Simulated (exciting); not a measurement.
**N K-edge absorption of GaN, all-electron BSE**

Wanted: the near-edge spectrum and the bound core excitons at the N K edge of GaN. The measurement to meet: XANES on a wurtzite GaN film, reported in Local environment of Nitrogen in GaN{y}As{1-y} epilayers on GaAs (001) studied using X-ray absorption near edge spectroscopy (arxiv:cond-mat/0410514, 2004), with lowest peak at 402.5 eV, main peak at 405 eV and peak above the main one at 406.8 eV.

Method: X-ray absorption, core-level Bethe-Salpeter equation, exchange and statically screened direct term, Tamm-Dancoff, all-electron LAPW+lo PBE, in exciting sodium.

This is a report of a sequence of runs, with most program output left out.

The database entry behind the starting cell differs from later determinations by our own check (about 0.3 % short, ideal inner coordinate), so it need not match the best structure at ambient conditions.

## 1. The structure

Symmetry: P6_3mc, No. 186, hexagonal system. The conventional cell has a = 3.180 Å, b = 3.180 Å, c = 5.166 Å, α = 90.00°, β = 90.00°, γ = 120.00°. Ga has 4 N at 1.94 to 1.95 Å nearest. N has 4 Ga at 1.94 to 1.95 Å nearest. Farther neighbours and most contacts between anions are not listed.

Structure file:

```cif
data_structure
_symmetry_space_group_name_H-M 'P 1'
_symmetry_Int_Tables_number 1
_cell_length_a 3.1800
_cell_length_b 3.1800
_cell_length_c 5.1660
_cell_angle_alpha 90.000
_cell_angle_beta 90.000
_cell_angle_gamma 120.000
_cell_volume 45.24
loop_
_atom_site_label
_atom_site_type_symbol
_atom_site_fract_x
_atom_site_fract_y
_atom_site_fract_z
_atom_site_occupancy
Ga1 Ga 0.66667 0.33333 0.50000 1
Ga2 Ga 0.33333 0.66667 0.00000 1
N3 N 0.66667 0.33333 0.87500 1
N4 N 0.33333 0.66667 0.37500 1
```

Differences between curves are given as r.m.s. difference over r.m.s. height.

## 2. The self-consistent potential

The species files are the program's own, with muffin-tin radii set in the input.

Input file input.xml:

```
<input>
  <title>GaN</title>
  <structure speciespath="." autormt="false" epslat="1.0e-5">
    <crystal>
      <basevect>6.0093290752 0.0000000000 0.0000000000</basevect>
      <basevect>-3.0046645376 5.2042316388 0.0000000000</basevect>
      <basevect>0.0000000000 0.0000000000 9.7623251580</basevect>
    </crystal>
    <species speciesfile="Ga.xml" rmt="2.059">
      <atom coord="0.6666666667 0.3333333333 0.5000000000"/>
      <atom coord="0.3333333333 0.6666666667 0.0000000000"/>
    </species>
    <species speciesfile="N.xml" rmt="1.492">
      <atom coord="0.6666666667 0.3333333333 0.8750000000"/>
      <atom coord="0.3333333333 0.6666666667 0.3750000000"/>
    </species>
  </structure>
  <groundstate do="fromscratch" xctype="GGA_PBE" ngridk="6 6 3" rgkmax="7" gmaxvr="14" nempty="8" swidth="0.001" maxscl="100" epsengy="1e-5"/>
</input>
```

The run is started by

```
$ OMP_NUM_THREADS=1 mpirun -n 4 exciting
```

It took 51 s on 4 MPI ranks of Arm Neoverse V1, shared host.

The mesh shows a gap of 1.98 eV. Core levels (Dirac, from the valence top):

```
atom  level  energy (eV)
  Ga  2s1/2      -1255.6
  Ga  2p1/2      -1110.8
  Ga  2p3/2      -1083.1
  Ga  3s1/2       -142.1
  Ga  3p1/2        -95.2
  Ga  3p3/2        -91.6
   N  1s1/2       -375.2
```

## 3. A richer basis for the empty states

Each species file gets more local orbitals, built from u and its energy derivative at 0.15 Ha and u at 0.9 Ha.

input.xml is that of step 2.

Input file SPECIES.xml, added lines:

```
<lo l="L">  <!-- L = 0, 1, 2 -->
  <wf matchingOrder="0" trialEnergy="0.1500" searchE="false"/>
  <wf matchingOrder="1" trialEnergy="0.1500" searchE="false"/>
  <wf matchingOrder="0" trialEnergy="0.9000" searchE="false"/>
</lo>
```

The run is started by

```
$ OMP_NUM_THREADS=1 mpirun -n 4 exciting
```

Elapsed: 1.9 min, on 4 MPI ranks.

Against the first ground state the total energy moves by -4 meV an atom and the gap by 0.00 eV.

## 4. Screening, kernels and BSE for N atom 3

The absorber has 4 Ga at 1.94 Å (tetrahedral, site symmetry 3m).

Edit input.xml of step 3 so:

```diff
@@ -17,3 +17,20 @@
   </structure>
-  <groundstate do="fromscratch" xctype="GGA_PBE" ngridk="6 6 3" rgkmax="7" gmaxvr="14" nempty="8" swidth="0.001" maxscl="100" epsengy="1e-5"/>
+  <groundstate do="skip" xctype="GGA_PBE" ngridk="6 6 3" rgkmax="7" gmaxvr="14" nempty="8" swidth="0.001" maxscl="100" epsengy="1e-5"/>
+  <xs xstype="BSE" ngridk="5 5 3" ngridq="5 5 3" vkloff="0.097 0.273 0.493" rgkmax="7" nempty="22" gqmax="3" lmaxapwwf="5" lmaxemat="2" broad="0.01654" tevout="true">
+    <energywindow intv="13.417 15.034" points="439"/>
+    <screening screentype="full" nempty="40"/>
+    <BSE xas="true" xasspecies="2" xasatom="1" xasedge="K" bsetype="singlet" nstlxas="1 18"/>
+    <qpointset>
+      <qpoint>0 0 0</qpoint>
+    </qpointset>
+    <plan>
+      <doonly task="xsgeneigvec"/>
+      <doonly task="writepmatxs"/>
+      <doonly task="scrgeneigvec"/>
+      <doonly task="scrwritepmat"/>
+      <doonly task="screen"/>
+      <doonly task="scrcoulint"/>
+      <doonly task="exccoulint"/>
+    </plan>
+  </xs>
 </input>
```

Input file input.xml for the last start (plan only):

```
  <plan>
    <doonly task="bse"/>
  </plan>
```

The run is started by

```
$ OMP_NUM_THREADS=1 mpirun -n 4 exciting
$ OMP_NUM_THREADS=4 exciting
```

Run time: 8.9 min. Hardware: 4 MPI ranks.

Wall time by task: xsgeneigvec 10 s, writepmatxs 5.9 s, scrgeneigvec 11 s, scrwritepmat 3.5 s, screen 2.3 min, scrcoulint 3.1 min, exccoulint 2.8 min, bse 10 s.

The N K spectrum of N atom 3 (energy from the Kohn–Sham onset, core level to the lowest empty state found on the meshes used, 377.10 eV; the ground-state mesh sets it, and the shifted mesh has its lowest transition 0.92 eV above it; Im ε scaled to the maximum of the singlet run; cut below the end of the band set):

```
E (eV)  isotropic  ε ⊥ c  ε ∥ c
  -3.0       0.02   0.02   0.02
  -2.5       0.02   0.02   0.03
  -2.0       0.03   0.03   0.03
  -1.5       0.04   0.04   0.04
  -1.0       0.05   0.05   0.05
  -0.5       0.07   0.07   0.08
   0.0       0.12   0.12   0.14
   0.5       0.23   0.21   0.26
   1.0       0.42   0.42   0.41
   1.5       0.72   0.71   0.73
   2.0       0.99   0.93   1.12
   2.5       0.92   0.91   0.94
   3.0       0.78   0.83   0.67
   3.5       0.76   0.85   0.59
   4.0       0.87   0.95   0.72
   4.5       0.70   0.72   0.64
   5.0       0.57   0.58   0.55
   5.5       0.42   0.37   0.50
   6.0       0.32   0.27   0.43
   6.5       0.38   0.30   0.53
   7.0       0.36   0.30   0.47
   7.5       0.26   0.25   0.29
   8.0       0.20   0.21   0.19
   8.5       0.21   0.23   0.17
   9.0       0.22   0.26   0.14
   9.5       0.21   0.26   0.12
  10.0       0.18   0.22   0.11
  10.5       0.19   0.22   0.12
  11.0       0.19   0.22   0.14
  11.5       0.15   0.16   0.13
  12.0       0.12   0.10   0.15
  12.5       0.13   0.10   0.21
  13.0       0.10   0.08   0.13
  13.5       0.07   0.06   0.08
  14.0       0.06   0.05   0.08
  14.5       0.07   0.06   0.10
  15.0       0.09   0.07   0.12
  15.5       0.11   0.09   0.14
  16.0       0.12   0.11   0.14
  16.5       0.11   0.10   0.12
  17.0       0.10   0.09   0.12
  17.5       0.09   0.08   0.10
  18.0       0.09   0.08   0.12
```

Maxima (height): 2.1 eV (1.00), 4.0 eV (0.88), 6.6 eV (0.39), 8.8 eV (0.22) and 10.7 eV (0.20).

The Hamiltonian has 2700 rows. The lowest groups of eigenvalues and the brightest ones, on the scale above (the program counts from the shifted mesh's onset, 0.92 eV higher). Core spinors bring spin-forbidden partners, so dark means forbidden by spin or by symmetry, and the shifted mesh splits states that symmetry would keep together:

```
energy (eV)  states within 10 meV  relative strength
      0.256                     2              0.040
      0.514                     2               0.21
      0.830                     1               dark
      0.840                     1               0.26
      1.110                     2               0.22
      1.170                     1               dark
      1.367                     1               0.65
      1.612                     1               0.65
      1.870                     2               0.91
      1.890                     1               1.00
      4.042                     1               0.69
      4.060                     2               0.52
      4.146                     2               0.50
```

## 5. Independent particles

Edit input.xml of step 4 so:

```diff
@@ -21,3 +21,3 @@
     <screening screentype="full" nempty="40"/>
-    <BSE xas="true" xasspecies="2" xasatom="1" xasedge="K" bsetype="singlet" nstlxas="1 18"/>
+    <BSE xas="true" xasspecies="2" xasatom="1" xasedge="K" bsetype="IP" nstlxas="1 18"/>
     <qpointset>
@@ -26,9 +26,3 @@
     <plan>
-      <doonly task="xsgeneigvec"/>
-      <doonly task="writepmatxs"/>
-      <doonly task="scrgeneigvec"/>
-      <doonly task="scrwritepmat"/>
-      <doonly task="screen"/>
-      <doonly task="scrcoulint"/>
-      <doonly task="exccoulint"/>
+      <doonly task="bse"/>
     </plan>
```

The run is started by

```
$ OMP_NUM_THREADS=4 exciting
```

Elapsed: 1.5 s, on 4 threads.

Maxima (height): 3.5 eV (0.33), 6.1 eV (0.82), 7.9 eV (0.67), 11.7 eV (0.37) and 13.2 eV (0.25); 1 lower ones aren't listed. Against the singlet run the r.m.s. difference is 78 %. Moving the earlier curve by +3.7 eV leaves 29 %. The highest maximum lies at 6.1 eV (0.82), against 2.1 eV (1.00).

## 6. Exchange alone

Edit input.xml of step 5 so:

```diff
@@ -21,3 +21,3 @@
     <screening screentype="full" nempty="40"/>
-    <BSE xas="true" xasspecies="2" xasatom="1" xasedge="K" bsetype="IP" nstlxas="1 18"/>
+    <BSE xas="true" xasspecies="2" xasatom="1" xasedge="K" bsetype="RPA" nstlxas="1 18"/>
     <qpointset>
```

The run is started by

```
$ OMP_NUM_THREADS=4 exciting
```

Run time: 10 s. Hardware: 4 threads.

Maxima (height): 3.6 eV (0.30), 6.1 eV (0.79), 8.0 eV (0.68), 11.7 eV (0.39) and 13.3 eV (0.27); 1 lower ones aren't listed. The spectrum differs from the independent-particle run by 5 % r.m.s.

## 7. Local-field cutoff

Changed against the first singlet run: cutoff of the screened term (bohr⁻¹) from 3 to 4.

Edit input.xml of step 6 so:

```diff
@@ -18,6 +18,6 @@
   <groundstate do="skip" xctype="GGA_PBE" ngridk="6 6 3" rgkmax="7" gmaxvr="14" nempty="8" swidth="0.001" maxscl="100" epsengy="1e-5"/>
-  <xs xstype="BSE" ngridk="5 5 3" ngridq="5 5 3" vkloff="0.097 0.273 0.493" rgkmax="7" nempty="22" gqmax="3" lmaxapwwf="5" lmaxemat="2" broad="0.01654" tevout="true">
+  <xs xstype="BSE" ngridk="5 5 3" ngridq="5 5 3" vkloff="0.097 0.273 0.493" rgkmax="7" nempty="22" gqmax="4" lmaxapwwf="5" lmaxemat="2" broad="0.01654" tevout="true">
     <energywindow intv="13.417 15.034" points="439"/>
     <screening screentype="full" nempty="40"/>
-    <BSE xas="true" xasspecies="2" xasatom="1" xasedge="K" bsetype="RPA" nstlxas="1 18"/>
+    <BSE xas="true" xasspecies="2" xasatom="1" xasedge="K" bsetype="singlet" nstlxas="1 18"/>
     <qpointset>
@@ -26,3 +26,5 @@
     <plan>
-      <doonly task="bse"/>
+      <doonly task="xsgeneigvec"/>
+      <doonly task="screen"/>
+      <doonly task="scrcoulint"/>
     </plan>
```

Input file input.xml for the exchange start (cutoff and plan only):

```
  gqmax="3"
  <plan>
    <doonly task="exccoulint"/>
  </plan>
```

Input file input.xml for the last start (plan only):

```
  <plan>
    <doonly task="bse"/>
  </plan>
```

The run is started by

```
$ OMP_NUM_THREADS=1 mpirun -n 4 exciting
$ OMP_NUM_THREADS=1 mpirun -n 4 exciting
$ OMP_NUM_THREADS=4 exciting
```

The job ended after 13 min (4 MPI ranks).

Against the singlet run the r.m.s. difference is 7 %. The highest maximum lies at 2.0 eV (1.09), against 2.1 eV (1.00). The kernels miss the short-range part of the Coulomb interaction, its components above their cutoff.

```
E (eV)  first run  this run
  -2.0       0.03      0.03
  -1.0       0.05      0.06
   0.0       0.12      0.14
   1.0       0.42      0.49
   2.0       0.99      1.08
   3.0       0.78      0.79
   4.0       0.87      0.86
   5.0       0.57      0.53
   6.0       0.32      0.31
   7.0       0.36      0.33
   8.0       0.20      0.19
   9.0       0.22      0.21
  10.0       0.18      0.17
  11.0       0.19      0.18
  12.0       0.12      0.11
  13.0       0.10      0.09
  14.0       0.06      0.06
  15.0       0.09      0.08
  16.0       0.12      0.11
  17.0       0.10      0.09
  18.0       0.09      0.09
```

## 8. Shipped basis

Changed against the first singlet run: added local orbitals (Ha) from 0.9 to none.

Edit input.xml of step 7 so:

```diff
@@ -18,4 +18,4 @@
   <groundstate do="skip" xctype="GGA_PBE" ngridk="6 6 3" rgkmax="7" gmaxvr="14" nempty="8" swidth="0.001" maxscl="100" epsengy="1e-5"/>
-  <xs xstype="BSE" ngridk="5 5 3" ngridq="5 5 3" vkloff="0.097 0.273 0.493" rgkmax="7" nempty="22" gqmax="4" lmaxapwwf="5" lmaxemat="2" broad="0.01654" tevout="true">
-    <energywindow intv="13.417 15.034" points="439"/>
+  <xs xstype="BSE" ngridk="5 5 3" ngridq="5 5 3" vkloff="0.097 0.273 0.493" rgkmax="7" nempty="22" gqmax="3" lmaxapwwf="5" lmaxemat="2" broad="0.01654" tevout="true">
+    <energywindow intv="13.419 15.036" points="439"/>
     <screening screentype="full" nempty="40"/>
@@ -27,4 +27,8 @@
       <doonly task="xsgeneigvec"/>
+      <doonly task="writepmatxs"/>
+      <doonly task="scrgeneigvec"/>
+      <doonly task="scrwritepmat"/>
       <doonly task="screen"/>
       <doonly task="scrcoulint"/>
+      <doonly task="exccoulint"/>
     </plan>
```

Input file input.xml for the last start (plan only):

```
  <plan>
    <doonly task="bse"/>
  </plan>
```

The run is started by

```
$ OMP_NUM_THREADS=1 mpirun -n 4 exciting
$ OMP_NUM_THREADS=4 exciting
```

Elapsed: 8.5 min, on 4 MPI ranks.

The spectrum differs from the singlet run by 4 % r.m.s. The first bright state moves from 0.51 to 0.57 eV. The lowest bare transition of this run lies at 0.98 eV, against 0.92. 

```
E (eV)  first run  this run
  -2.0       0.03      0.03
  -1.0       0.05      0.05
   0.0       0.12      0.11
   1.0       0.42      0.38
   2.0       0.99      0.96
   3.0       0.78      0.78
   4.0       0.87      0.85
   5.0       0.57      0.57
   6.0       0.32      0.32
   7.0       0.36      0.36
   8.0       0.20      0.20
   9.0       0.22      0.21
  10.0       0.18      0.18
  11.0       0.19      0.19
  12.0       0.12      0.11
  13.0       0.10      0.10
  14.0       0.06      0.06
  15.0       0.09      0.08
  16.0       0.12      0.11
  17.0       0.10      0.09
  18.0       0.09      0.08
```

## 9. The levels of theory side by side

```
  level  curve passes 0.15 (eV)  highest maximum (eV)  its height
     IP                     2.3                   6.1        0.82
    RPA                     2.4                   6.1        0.79
singlet                     0.2                   2.1        1.00
```

```
E (eV)    IP   RPA  singlet
  -2.0  0.01  0.01     0.03
  -1.0  0.02  0.01     0.05
   0.0  0.02  0.02     0.12
   1.0  0.05  0.05     0.42
   2.0  0.11  0.10     0.99
   3.0  0.26  0.24     0.78
   4.0  0.31  0.29     0.87
   5.0  0.49  0.45     0.57
   6.0  0.80  0.76     0.32
   7.0  0.52  0.52     0.36
   8.0  0.67  0.68     0.20
   9.0  0.40  0.42     0.22
  10.0  0.36  0.38     0.18
  11.0  0.32  0.33     0.19
  12.0  0.34  0.37     0.12
  13.0  0.24  0.25     0.10
  14.0  0.13  0.14     0.06
  15.0  0.10  0.11     0.09
  16.0  0.14  0.14     0.12
  17.0  0.16  0.16     0.10
  18.0  0.12  0.13     0.09
```

## 10. Against the measurement

The computed energies are raised by 23.3 eV, which puts the computed line on the measured lowest peak. Each other feature is matched to a computed maximum within 0.8 eV or a fifth of its distance from that line, whichever is more; this matching is ours and leans towards agreement, and the line to align on was chosen with computed spectra in view. The paper's table may not list every feature of the spectrum.

```
                feature  measured (eV)  BSE (eV)  its height  difference (eV)
            lowest peak          402.5     402.5        1.00              set
              main peak            405     404.4        0.88             -0.6
peak above the main one          406.8     407.0        0.39              0.2
```

## 11. Summary of results

```yaml
absorber_and_edge: N K, atom 3
surroundings: 4 Ga at 1.94 Å (tetrahedral, site symmetry 3m)
first_bright_state: 0.51 eV from the Kohn–Sham onset, on this mesh
highest_maximum: 2.1 eV
cost_of_the_bse_run: 8.9 min on 4 MPI ranks of Arm Neoverse V1, shared host; the last task ran on as many threads
```

In words: Against arxiv:cond-mat/0410514, the separations are off by -0.6 and 0.2 eV. Is a core exciton bound? Undecided on this mesh: the first bright state (over 5 % of the brightest) lies at 0.51 eV from the Kohn–Sham onset and at -0.41 eV from the lowest bare transition of its own mesh; weaker or dark states reach down to 0.26 eV. Changing the cutoff of the screened term (bohr⁻¹) from 3 to 4 alters the spectrum by 7 % r.m.s. Changing the added local orbitals (Ha) from 0.9 to none alters the spectrum by 4 % r.m.s. Exchange alone changes the independent-particle spectrum by 5 % r.m.s. A mesh of 75 points doesn't converge binding energies, and fine structure above the first lines is partly noise of the mesh. The kernel cutoff is low for a compact core orbital, so the effect of exchange is a lower bound. The zero comes from the unshifted 6×6×3 ground-state mesh; it is exact only where the band minimum lies on that mesh. The Kohn–Sham onset, 377 eV, is no photon energy: the scale needs a rigid shift. No quasiparticle correction widens the gap or stretches the bands. Vibrations and energy-dependent lifetimes are left out. The structure is a published determination, not relaxed.

[Logs are printed without paths, hosts, clocks, repeated set-up lines and the standing remarks that a program may print on its own settings, such as how far it seeks lower states.]

[Hosts, paths, dates, database ids (printed as entryN), source tags and the programs' standing remarks are cut or masked in the printed files.]
